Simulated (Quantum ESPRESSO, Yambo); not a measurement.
# CaF2 (Fluorite): G0W0 with Yambo, start to end, part 3 of 3

Wanted: ground state, empty states, screening and self-energy for CaF2 (Fluorite).

Quantum ESPRESSO 7.5 and Yambo 5.3.0; PBE and many-body steps on it, plane waves. Known limits of the many-body steps: not at the basis limit; coarse k mesh.

So far. Step 3 (Bands along the symmetry lines): The gap is 7.332 eV, as in the run before at this level. Step 4 (Empty states on the mesh, 4×4×4 mesh, 141 bands): On this mesh the gap is 7.332 eV.

## Step 6: Screening and self-energy, 4×4×4 mesh, 141 bands, screening to 204.1 eV

G0W0 replaces the xc potential by the self-energy, built once from these orbitals. Only a window of levels is corrected, while the sums run over the empty bands that the input names.

This step: G0W0 on PBE, plane waves, norm-conserving pseudopotentials.

gw1.in reads:

```
HF_and_locXC
gw0
dyson
ppa
em1d
rim_cut
RandQpts= 1000000
RandGvec= 1 RL
EXXRLvcs= 72 Ry
VXCRLvcs= 288 Ry
Chimod= "HARTREE"
% BndsRnXp
 1 | 141 |
%
NGsBlkXp= 15 Ry
% LongDrXp
 1 | 1 | 1 |
%
% GbndRnge
 1 | 141 |
%
DysSolver= "n"
ExtendOut
PPAPntXp= 27.21138 eV
% QPkrange
 7 | 7 | 11 | 14 |
 1 | 1 | 11 | 14 |
%
```

Run with:

```
> OMP_NUM_THREADS=1 mpirun -n 8 yambo -F gw1.in -J gw1 -C gw1 > gw1.log
```

The program printed:

```text
 Yambo, version 5.3.0

 [02] CORE Variables Setup
 =========================

  [... cell, symmetries and grids as in the set-up ...]

  [02.05] Energies & Occupations
  ==============================

  [X] === General ===
  [X] Electronic Temperature                        :  0.000000  0.000000 [eV K]
  [X] Bosonic    Temperature                        :  0.000000  0.000000 [eV K]
  [X] Finite Temperature mode                       : no
  [X] El. density                                   :  0.58914E+24 [cm-3]
  [X] Fermi Level                                   :  3.395673 [eV]

  [X] === Gaps and Widths ===
  [X] Conduction Band Min                           :  7.332257 [eV]
  [X] Valence Band Max                              :  0.000000 [eV]
  [X] Filled Bands                                  :  12
  [X] Empty Bands                                   :   13  141
  [X] Direct Gap                                    :  7.585009 [eV]
  [X] Direct Gap localized at k                     :  1
  [X] Indirect Gap                                  :  7.332257 [eV]
  [X] Indirect Gap between kpts                     :   7   1
  [X] Last valence band width                       :  0.829783 [eV]
  [X] 1st conduction band width                     :  2.070361 [eV]

 [03] Transferred momenta grid and indexing
 ==========================================

 IBZ Q-points                                      :   8
 BZ  Q-points                                      :   64

 K/Q-points units:
 rlu = crystal or reduced units; cc = cartesian coordinates; iku = interal k-units

 Q [1]          [rlu]:  0.000000  0.000000  0.000000
 Q [2]          [rlu]:  0.45732E-17  0.45732E-17  0.25000
 Q [3]          [rlu]: -0.91463E-17 -0.91463E-17 -0.50000
 Q [4]          [rlu]:  0.17148E-17  0.25000      0.25000
 Q [5]          [rlu]:  0.35773E-17  0.25000      0.50000
 Q [6]          [rlu]: -0.91463E-17  0.25000     -0.25000
 Q [7]          [rlu]: -0.34296E-17 -0.50000     -0.50000
 Q [8]          [rlu]:  0.250000 -0.500000 -0.250000

 [04] Coloumb potential Random Integration (RIM)
 ===============================================

  [04.01] RIM initialization
  ==========================

  * Diagonal components only detected *

  8 x (sBL volume)        :  0.112787 [a.u.]
  sBZ random points       :  1000000
  Points outside the sBZ  :   7968281
  RL volume               :  0.902294 [a.u.]
  Integrated volume       :  0.905885 [a.u.]

  [04.02] RIM integrals
  =====================

  Gamma point sphere radius             :  0.087640 [a.u.]
  Points outside the sphere             :   800476
  [Int_sBZ(q=0) 1/q^2]*(Vol_sBZ)^(-1/3) =:  7.776341
                                 should be <:  7.795600

  Summary of Coulomb integrals for non-metallic bands |Q|[au] RIM/Bare

  Q [1] 0.100000E-4 0.997530 * Q [2] 0.263591 1.070250
  Q [4] 0.304368 1.068537 * Q [6] 0.430442 1.029264
  Q [5] 0.504738 1.023645 * Q [3] 0.527181 1.020007
  Q [7] 0.608736 1.016961 * Q [8] 0.680588 1.014075

 [05] Dipoles
 ============

  [05.01] Setup: observables and procedures
  =========================================

 [06] Dynamic Dielectric Matrix (PPA)
 ====================================

 [SLK-Inversion]  Pools        :  2
 [SLK-Inversion]  BLACS grid   :  2  2

 [WR./gw1//ndb.pp]---------------------------------------------------------------
  Brillouin Zone Q/K grids (IBZ/BZ)                :    8   64    8   64
  RL vectors                                       :   3527 [WF]
  Coulomb cutoff potential                         : none
  Electronic Temperature                           :  0.000000 [K]
  Bosonic    Temperature                           :  0.000000 [K]
  PPA    diel. fun.  energies                      : Perdew, Burke & Ernzerhof(X)+Perdew, Burke & Ernzerhof(C)
  wavefunctions                                    : Perdew, Burke & Ernzerhof(X)+Perdew, Burke & Ernzerhof(C)
  Global Gauge                                     : length
  X matrix size                                    :  307
  X band range                                     :    1  141
  X e/h energy range                               : -1.000000 -1.000000 [eV]
  X Time ordering                                  : R
  X Hxc Kernel                                     : HARTREE
  X Drude frequency                                :  0.000000  0.000000
  X poles                                          :  100.0000 [o/o]
  RL vectors in the sum                            :   3527
  [r,Vnl] included                                 : yes
  Field direction                                  :  0.577350E-5  0.577350E-5  0.577350E-5
  BZ energy Double Grid                            : no
  BZ energy DbGd points                            : 0
  BZ Q point size factor                           : -1.000000
  X Optical Averaged directions                    : none

 [07] Local Exchange-Correlation + Non-Local Fock
 ================================================

 [VXC] Plane waves :  22659
 [EXS] Plane waves :  2837

 QP @ state[ 1 ] K range:  1  1
 QP @ state[ 1 ] b range:  11  14
 QP @ state[ 2 ] K range:   7   7
 QP @ state[ 2 ] b range:  11  14

 [xc] Functional : Perdew, Burke & Ernzerhof(X)+Perdew, Burke & Ernzerhof(C)
 [xc] LIBXC used to calculate xc functional
  PP Number of Atomic Species                      :  2
  NLCC RL compoments                               :  22659
  PP Number of Atomic Species                      :  2
  NLCC RL compoments                               :  22659

 [xc] E_xc :  -14.53482 [Ha]
      E_xc :  -29.06965 [Ry]

  Local XC kind (lXC) : Perdew, Burke & Ernzerhof(X)+Perdew, Burke & Ernzerhof(C)
  Non-Local XC kind (nlXC) : Hartree-Fock

  Corrections @ K [1] :  [eV]
 <11|nlXC|11> = -30.27456  0.92516E-17 <11|lXC|11> = -22.74377  0.37763E-15
 <12|nlXC|12> = -30.27455 -0.38549E-17 <12|lXC|12> = -22.74377 -0.94408E-16
 <13|nlXC|13> = -5.124449  0.27467E-18 <13|lXC|13> = -9.285596 -0.47204E-16
 <14|nlXC|14> = -7.273214 -0.15635E-17 <14|lXC|14> = -14.76294  0.47204E-16

  Corrections @ K [7] :  [eV]
 <11|nlXC|11> = -30.05481  0.66491E-17 <11|lXC|11> = -22.57273  0.18882E-15
 <12|nlXC|12> = -30.68656 -0.10121E-17 <12|lXC|12> = -23.18222  0.000000
 <13|nlXC|13> = -7.394838  0.74016E-18 <13|lXC|13> = -13.31170  0.10621E-15
 <14|nlXC|14> = -8.417167  0.10517E-17 <14|lXC|14> = -15.90137  0.94408E-16

 [08] Dyson equation: Newton solver
 ==================================

  [08.01] G0W0 (W PPA)
  ====================

  [  GW  ] Bands range     :    1  141
  [GW/PPA] G damping       :  0.100000 [eV]

  QP @ state[ 1 ] K range:  1  1
  QP @ state[ 1 ] b range:  11  14
  QP @ state[ 2 ] K range:   7   7
  QP @ state[ 2 ] b range:  11  14

   Sc/G bands                                       :    1  141
   Sc/G damping                                     :  0.100000 ev
   Sc bands terminator                              : no
   Sx RL components                                 :  2837

   QP @ state[ 1 ] K range                          :  1  1
   QP @ state[ 1 ] b range                          :  11  14
   QP @ state[ 2 ] K range                          :   7   7
   QP @ state[ 2 ] b range                          :  11  14
   GF energies kind                                 : Perdew, Burke & Ernzerhof(X)+Perdew, Burke & Ernzerhof(C)
   GF WF`s kind                                     : Perdew, Burke & Ernzerhof(X)+Perdew, Burke & Ernzerhof(C)
   Xs energies kind                                 : Perdew, Burke & Ernzerhof(X)+Perdew, Burke & Ernzerhof(C)
   Xs WF`s kind                                     : Perdew, Burke & Ernzerhof(X)+Perdew, Burke & Ernzerhof(C)

 [11] Game Over & Game summary
```

Numbers from this step:

```yaml
g0w0_gap_on_the_points_computed: 10.29 eV
starting_gap_on_the_mesh: 7.332 eV
k_of_the_valence_top: 0, -0.5, -0.5
k_of_the_conduction_bottom: 0, 0, 0
least_direct_g0w0_gap_on_the_computed_points: 10.62 eV
z_at_the_valence_top: 0.8131
z_at_the_conduction_bottom: 0.8898
```

The gap on the mesh goes from 7.33 eV to 10.29 eV, a correction of +2.96 eV.

Limits: finite bands, cutoff and mesh; coarse k mesh. v1 is the top filled band, c1 the lowest empty one. Levels before and after the correction, in eV, zero at the valence-band top of each column:

|  | conduction bottom | valence top |
| --- | --- | --- |
| Kohn-Sham | 7.33 | 0.00 |
| G0W0 | 10.29 | 0.00 |

|  | level | energy (eV) |
| --- | --- | --- |
| Kohn-Sham | Γ v2-v1 | -0.253 |
| Kohn-Sham | Γ c1 | 7.332 |
| Kohn-Sham | Γ c2 | 9.190 |
| Kohn-Sham | (0 -0.5 -0.5) v2 | -0.358 |
| Kohn-Sham | (0 -0.5 -0.5) v1 | 0.000 |
| Kohn-Sham | (0 -0.5 -0.5) c1 | 8.145 |
| Kohn-Sham | (0 -0.5 -0.5) c2 | 9.541 |
| G0W0 | Γ v2-v1 | -0.324 |
| G0W0 | Γ c1 | 10.291 |
| G0W0 | Γ c2 | 14.291 |
| G0W0 | (0 -0.5 -0.5) v2 | -0.412 |
| G0W0 | (0 -0.5 -0.5) v1 | 0.000 |
| G0W0 | (0 -0.5 -0.5) c1 | 12.465 |
| G0W0 | (0 -0.5 -0.5) c2 | 14.681 |

## Step 7: Where the time went

Times are wall times on the hardware named with each run, good to a factor of about two.

| step | time | memory (GiB) |
| --- | --- | --- |
| ground state | 4.2 s | 0.43 |
| bands along the symmetry lines | 4.8 s | 0.4 |
| empty states on the mesh | 7.7 s | 0.5 |

## Step 8: Results

```yaml
pbe_gap: 7.33 eV, indirect
g0w0_gap_on_the_mesh: 10.29 eV
gw_settings: 4×4×4 mesh, 141 bands, screening to 204.1 eV, Godby-Needs plasmon pole
known_limits: not at the basis limit; coarse k mesh
```

G0W0 moves the gap on the mesh from 7.33 eV to 10.29 eV (+2.96 eV), with Z of 0.81 and 0.89 at the edges. Only 2 of the mesh's irreducible points were corrected, so a valley elsewhere could overtake. The dearest step here is «screening and self-energy». Bands and cutoff are finite, so the gap is not at the basis limit. The miss can reach some tenths of an eV and take either sign; the mesh is an error of its own. In the G0W0 run levels were corrected at 2 k points alone, so a gap called «on the mesh» is the least over those, and an edge elsewhere would be missed. The 4×4×4 mesh is coarse for this cell, which bears on the long-range parts of exchange and screening.

[Paths, hosts, dates, memory and timing lines, banners, echoed tables and standing remarks are left out of the program output.]

[Logs are printed without paths, hosts, clocks, repeated set-up lines and the standing remarks that a program may print on its own settings, such as how far it seeks lower states.]

[Runs of the session that timed out or met a known fault of the program may be left out.]

[Hosts, paths, dates, database ids (printed as entryN), source tags and the programs' standing remarks are cut or masked in the printed files.]
